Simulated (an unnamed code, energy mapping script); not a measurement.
# EuGe3Pt: exchange couplings from total energies, part 3 of 3

Wanted: the magnetic order of EuGe3Pt, its couplings and an estimate of its ordering temperature, by PBE+U (3.96 eV).

PBE with U = 3.96 eV on Eu f, ortho-atomic projectors; plane waves, U on orthogonalised atomic orbitals unless named otherwise, collinear spin, no spin–orbit coupling.

So far. Step 8 (Compensated +− start in cell C (10 atoms)): The run ends antiferromagnetic, 3.78 meV a magnetic atom below the parallel order of its cell (energies taken at zero occupation width, not the printed F). Step 9 (Order 7: parallel, cell D of 15 atoms): The run ends ferromagnetic. For each magnetic atom its energy differs from the parallel run of the first cell by 3.16 meV, an error that one common reference would have brought in.

### Step 10. Run 8 (uncompensated ++−; cell D, 15 atoms)

This order reverses 2.67 of the 4 neighbours at 4.46 Å, 4 of the 8 neighbours at 5.94 Å and 1.33 of the 4 neighbours at 6.31 Å, counted for an average magnetic atom.

Contents of input.yaml:

```yaml
crystal:
  lattice:
    - [-2.23165, 2.23165, 5.03125]
    - [4.4633, 4.4633, 0.0]
    - [-6.69495, 2.23165, -5.03125]
  atoms:
    - { symbol: Eu, position: [0.0, 0.0, 0.0], spin: 7.0 }
    - { symbol: Eu, position: [0.666666667, 0.333333333, 0.666666667], spin: 7.0 }
    - { symbol: Eu, position: [0.333333333, 0.666666667, 0.333333333], spin: -7.0 }
    - { symbol: Ge, position: [0.539333333, 0.865166667, 0.730333333] }
    - { symbol: Ge, position: [0.206, 0.1985, 0.397] }
    - { symbol: Ge, position: [0.872666667, 0.531833333, 0.063666667] }
    - { symbol: Ge, position: [0.509173333, 0.247706667, 0.995413333] }
    - { symbol: Ge, position: [0.17584, 0.58104, 0.66208] }
    - { symbol: Ge, position: [0.842506667, 0.914373333, 0.328746667] }
    - { symbol: Ge, position: [0.17584, 0.08104, 0.66208] }
    - { symbol: Ge, position: [0.842506667, 0.414373333, 0.328746667] }
    - { symbol: Ge, position: [0.509173333, 0.747706667, 0.995413333] }
    - { symbol: Pt, position: [0.863346667, 0.784163333, 0.568326667] }
    - { symbol: Pt, position: [0.530013333, 0.117496667, 0.234993333] }
    - { symbol: Pt, position: [0.19668, 0.45083, 0.90166] }
magnetization:
  spin_polarized: true
kpoints:
  mp_grid: { grid: [5, 5, 5] }
hamiltonian:
  xc: pbe
  hubbard:
    sites:
      - { species: Eu, l: f, u_eff: 3.96 }
      - { site: 0, l: f, u_eff: 3.96, starting_ns: [{ spin: up, occupation_matrix: eu1_major }, { spin: down, occupation_matrix: eu1_minor }] }
      - { site: 1, l: f, u_eff: 3.96, starting_ns: [{ spin: up, occupation_matrix: eu1_major }, { spin: down, occupation_matrix: eu1_minor }] }
      - { site: 2, l: f, u_eff: 3.96, starting_ns: [{ spin: up, occupation_matrix: eu1_minor }, { spin: down, occupation_matrix: eu1_major }] }
    projectors: ortho-atomic
    occupation_matrices:
      eu1_major:
        matrix:
          - [0.988, 0.0, 0.0, 0.0, 0.0, 0.0, 0.0]
          - [0.0, 0.989, 0.0, 0.0, 0.0, -0.004, 0.0]
          - [0.0, 0.0, 0.989, 0.0, 0.0, 0.0, 0.004]
          - [0.0, 0.0, 0.0, 0.99, 0.0, 0.0, 0.0]
          - [0.0, 0.0, 0.0, 0.0, 0.98, 0.0, 0.0]
          - [0.0, -0.004, 0.0, 0.0, 0.0, 0.988, 0.0]
          - [0.0, 0.0, 0.004, 0.0, 0.0, 0.0, 0.988]
      eu1_minor:
        matrix:
          - [0.002, 0.0, 0.0, 0.0, 0.0, 0.0, 0.0]
          - [0.0, 0.001, 0.0, 0.0, 0.0, 0.0, 0.0]
          - [0.0, 0.0, 0.001, 0.0, 0.0, 0.0, 0.0]
          - [0.0, 0.0, 0.0, 0.003, 0.0, 0.0, 0.0]
          - [0.0, 0.0, 0.0, 0.0, 0.002, 0.0, 0.0]
          - [0.0, 0.0, 0.0, 0.0, 0.0, 0.002, 0.0]
          - [0.0, 0.0, 0.0, 0.0, 0.0, 0.0, 0.002]
scf:
  occupations: { method: fermi_dirac, width: 0.1 }
output:
  eigenvalues: true
```

Run with:

```
$ dft run input.yaml --threads 4 --pin off --max-ram 8192MiB --backend cpu --events-out ev --progress --plain --runs-dir out
```

Numbers of over 12 decimals in the logs are rounded to 6 here.

What it wrote:

```text
[...]
Crystal: 15 atoms, lattice volume = 300.683 Å³
Basis set: ecut = 420 eV, 5909 PW (Γ)
Bands: 152, of which v1, the nominal top of the filled ones, is band 116 counted from 1 (115 counted from 0)
Symmetry: 2 space group operations
[...]
k-points: 39 of 125 (time reversal used)
[...]
Starting moments: Σ|m| = 21 μB on 3 of 15 sites
[...]
k-point 1 ↑: bands = [... 112 lower, 12.6551, 12.6606, 12.6991, 12.7240, 12.7424, 13.2325, 13.7667, 13.8197, ... 32 higher]
  k-point 2 ↑: bands = [... 112 lower, 12.6630, 12.7012, 12.7118, 12.7486, 12.8533, 13.3398, 13.4058, 13.4367, ... 32 higher]
  k-point 38 ↓: bands = [... 112 lower, 14.1028, 14.3648, 14.9089, 15.0124, 15.4439, 15.4956, 15.9331, 16.1324, ... 32 higher]
Occupation matrices written to <dir>
[key lines of the parts left out:]
SCF converged after 15 iterations
Magnetization: 6.9450 μB (118.9725 up, 112.0275 down)
Free energy (F): -102532.365714 eV
Fermi energy:    13.765480 eV
```

Wall time 3.9 min (4 threads of Arm Neoverse V1, shared host); peak memory 3.4 GiB.

The run ends ferrimagnetic, 1.09 meV a magnetic atom below the parallel order of its cell (energies taken at zero occupation width, not the printed F).

### Step 11. From energies to couplings

Each energy difference is a sum of couplings weighted by the pairs that the order reverses. A few near shells are fitted to the differences by least squares. Energies are those extrapolated to zero occupation width, not the free energies F.

The orders that converged (zero: parallel moments in the same cell):

```
                      order  atoms  energy (meV a magnetic atom)  moments (μB)  moments kept as typed  opposed neighbours at 4.46, 5.94, 6.31 Å
         parallel in cell A     10                          0.00          6.89                    yes                                   0, 0, 0
   compensated +− in cell A     10                         -0.17          6.89                    yes                                   4, 4, 0
         parallel in cell B     10                          0.00          6.89                    yes                                   0, 0, 0
   compensated +− in cell B     10                         -1.87          6.90                    yes                                   2, 4, 4
         parallel in cell C     10                          0.00          6.89                    yes                                   0, 0, 0
   compensated +− in cell C     10                         -3.78          6.90                    yes                                   0, 8, 0
         parallel in cell D     15                          0.00          6.89                    yes                                   0, 0, 0
uncompensated ++− in cell D     15                         -1.09          6.89                    yes                             2.67, 4, 1.33
```

Fitted to E = −Σ J e·e over ordered pairs of unit vectors (J > 0 favours parallel moments):

```
 pair  distance (Å)  neighbours  J (meV)
Eu–Eu          4.46           4    0.212
Eu–Eu          5.94           8   -0.236
Eu–Eu          6.31           4   -0.105
```

Adding the shell at 8.67 Å gives 0.21, -0.26, -0.10 and 0.012 meV and a mean-field temperature of 18.0 K, an exact solve that tests nothing.

Limits of this fit: the parallel runs differ by 24 meV between cells, so mesh or basis is not converged.

In mean field these couplings order at 17.9 K, at q = (1.00, 1.00, 1.00) in fractions of the conventional cell's reciprocal vectors, and give a Curie–Weiss temperature of -11.3 K.

### Step 12. Ordering temperature by Monte Carlo

Mean field ignores fluctuations and overstates the ordering temperature, so the model is also sampled. The heat capacity peaks where order sets in.

Classical unit spins with these couplings on 10×10×4 copies of a cell that holds the lowest order (800 spins), heat-bath sweeps, cooled from random directions, 1205 sweeps to settle and 3616 measured at each temperature, averaged over 4 runs.

| T (K) | order along the lowest pattern | net moment | heat capacity (k_B a spin) |
| --- | --- | --- | --- |
| 2.15 | 0.94 | 0.01 | 1.05 |
| 3.68 | 0.90 | 0.01 | 1.08 |
| 5.98 | 0.82 | 0.01 | 1.18 |
| 7.51 | 0.77 | 0.01 | 1.30 |
| 9.04 | 0.70 | 0.02 | 1.37 |
| 11.3 | 0.56 | 0.02 | 1.83 |
| 12.9 | 0.39 | 0.02 | 2.23 |
| 14.4 | 0.18 | 0.02 | 1.23 |
| 15.9 | 0.11 | 0.02 | 0.66 |
| 18.2 | 0.08 | 0.02 | 0.38 |
| 19.7 | 0.07 | 0.02 | 0.29 |

The smoothed heat capacity peaks at 12.6 K.

### Step 13. Against another level

The first set of orders, under PBE+U (1.98 eV), took 84 min of CPU time summed over its finished orders (seed run apart), these 68 min.

```csv
quantity,this set,first set
"J at 4.46 Å, meV",0.212,0.338
"J at 5.94 Å, meV",-0.236,-0.313
"J at 6.31 Å, meV",-0.105,-0.182
"ordering temperature, mean field, K",17.9,24.2
"heat-capacity peak, Monte Carlo, K",12.6,16.5
```

The coupling that led in the first set goes from 0.338 to 0.212 meV.

### Step 14. Outcome

```
lowest order tried                    : compensated +− in cell C
largest fitted value, Eu–Eu at 5.94 Å : -0.236 meV
ordering temperature, mean field      : 17.9 K
heat-capacity peak, Monte Carlo       : 12.6 K
```

What this shows: Of the orders tried, EuGe3Pt prefers the order “compensated +− in cell C” under PBE+U (3.96 eV), with 0 of 4 neighbours at 4.46 Å, 8 of 8 neighbours at 5.94 Å and 0 of 4 neighbours at 6.31 Å opposed, and the heat capacity of the fitted model peaks near 13 K (Monte Carlo, classical spins). The coupling at 5.94 Å is 0.76 times that of the first set, at 0.81 times the CPU time. The largest fitted coupling is the Eu–Eu pair at 5.94 Å, antiferromagnetic at -0.24 meV. It also takes up the part of reversed shells that are not fitted, so neither its size nor its rank as a single path is established. The orders also reverse pairs at 8.67 and 8.93 Å, which are not fitted, so the fitted values hold their part too. With 4 differences for 3 couplings the fit misses by 0.047 meV at most, a small part of the spread. In the fitted orders moments change by up to 0.13 % against the parallel run of the same cell, so their size stays put. Every order is gapless on its mesh at this level. In a metal exchange reaches farther, and a short model of fixed moments is less apt. The fit is in doubt: the parallel runs differ by 24 meV between cells, so mesh or basis is not converged. The couplings are then rough, the small ones most of all. Monte Carlo puts the peak at 0.70 of the mean-field temperature, since mean field leaves out fluctuations. In tests on simple cubic and body-centred models such peaks lay 5 to 6 % under the bulk value.

[Logs and program files are shortened in this print: banners, set-up blocks, solver, clock and traceback lines can be left out without a mark of their own.]

[Logs are printed without paths, hosts, clocks, repeated set-up lines and the standing remarks that a program may print on its own settings, such as how far it seeks lower states.]

[Hosts, paths, dates, database ids (printed as entryN), source tags and the programs' standing remarks are cut or masked in the printed files.]

[Where a cell is said to come from a database of computed structures, the database is the Materials Project.]
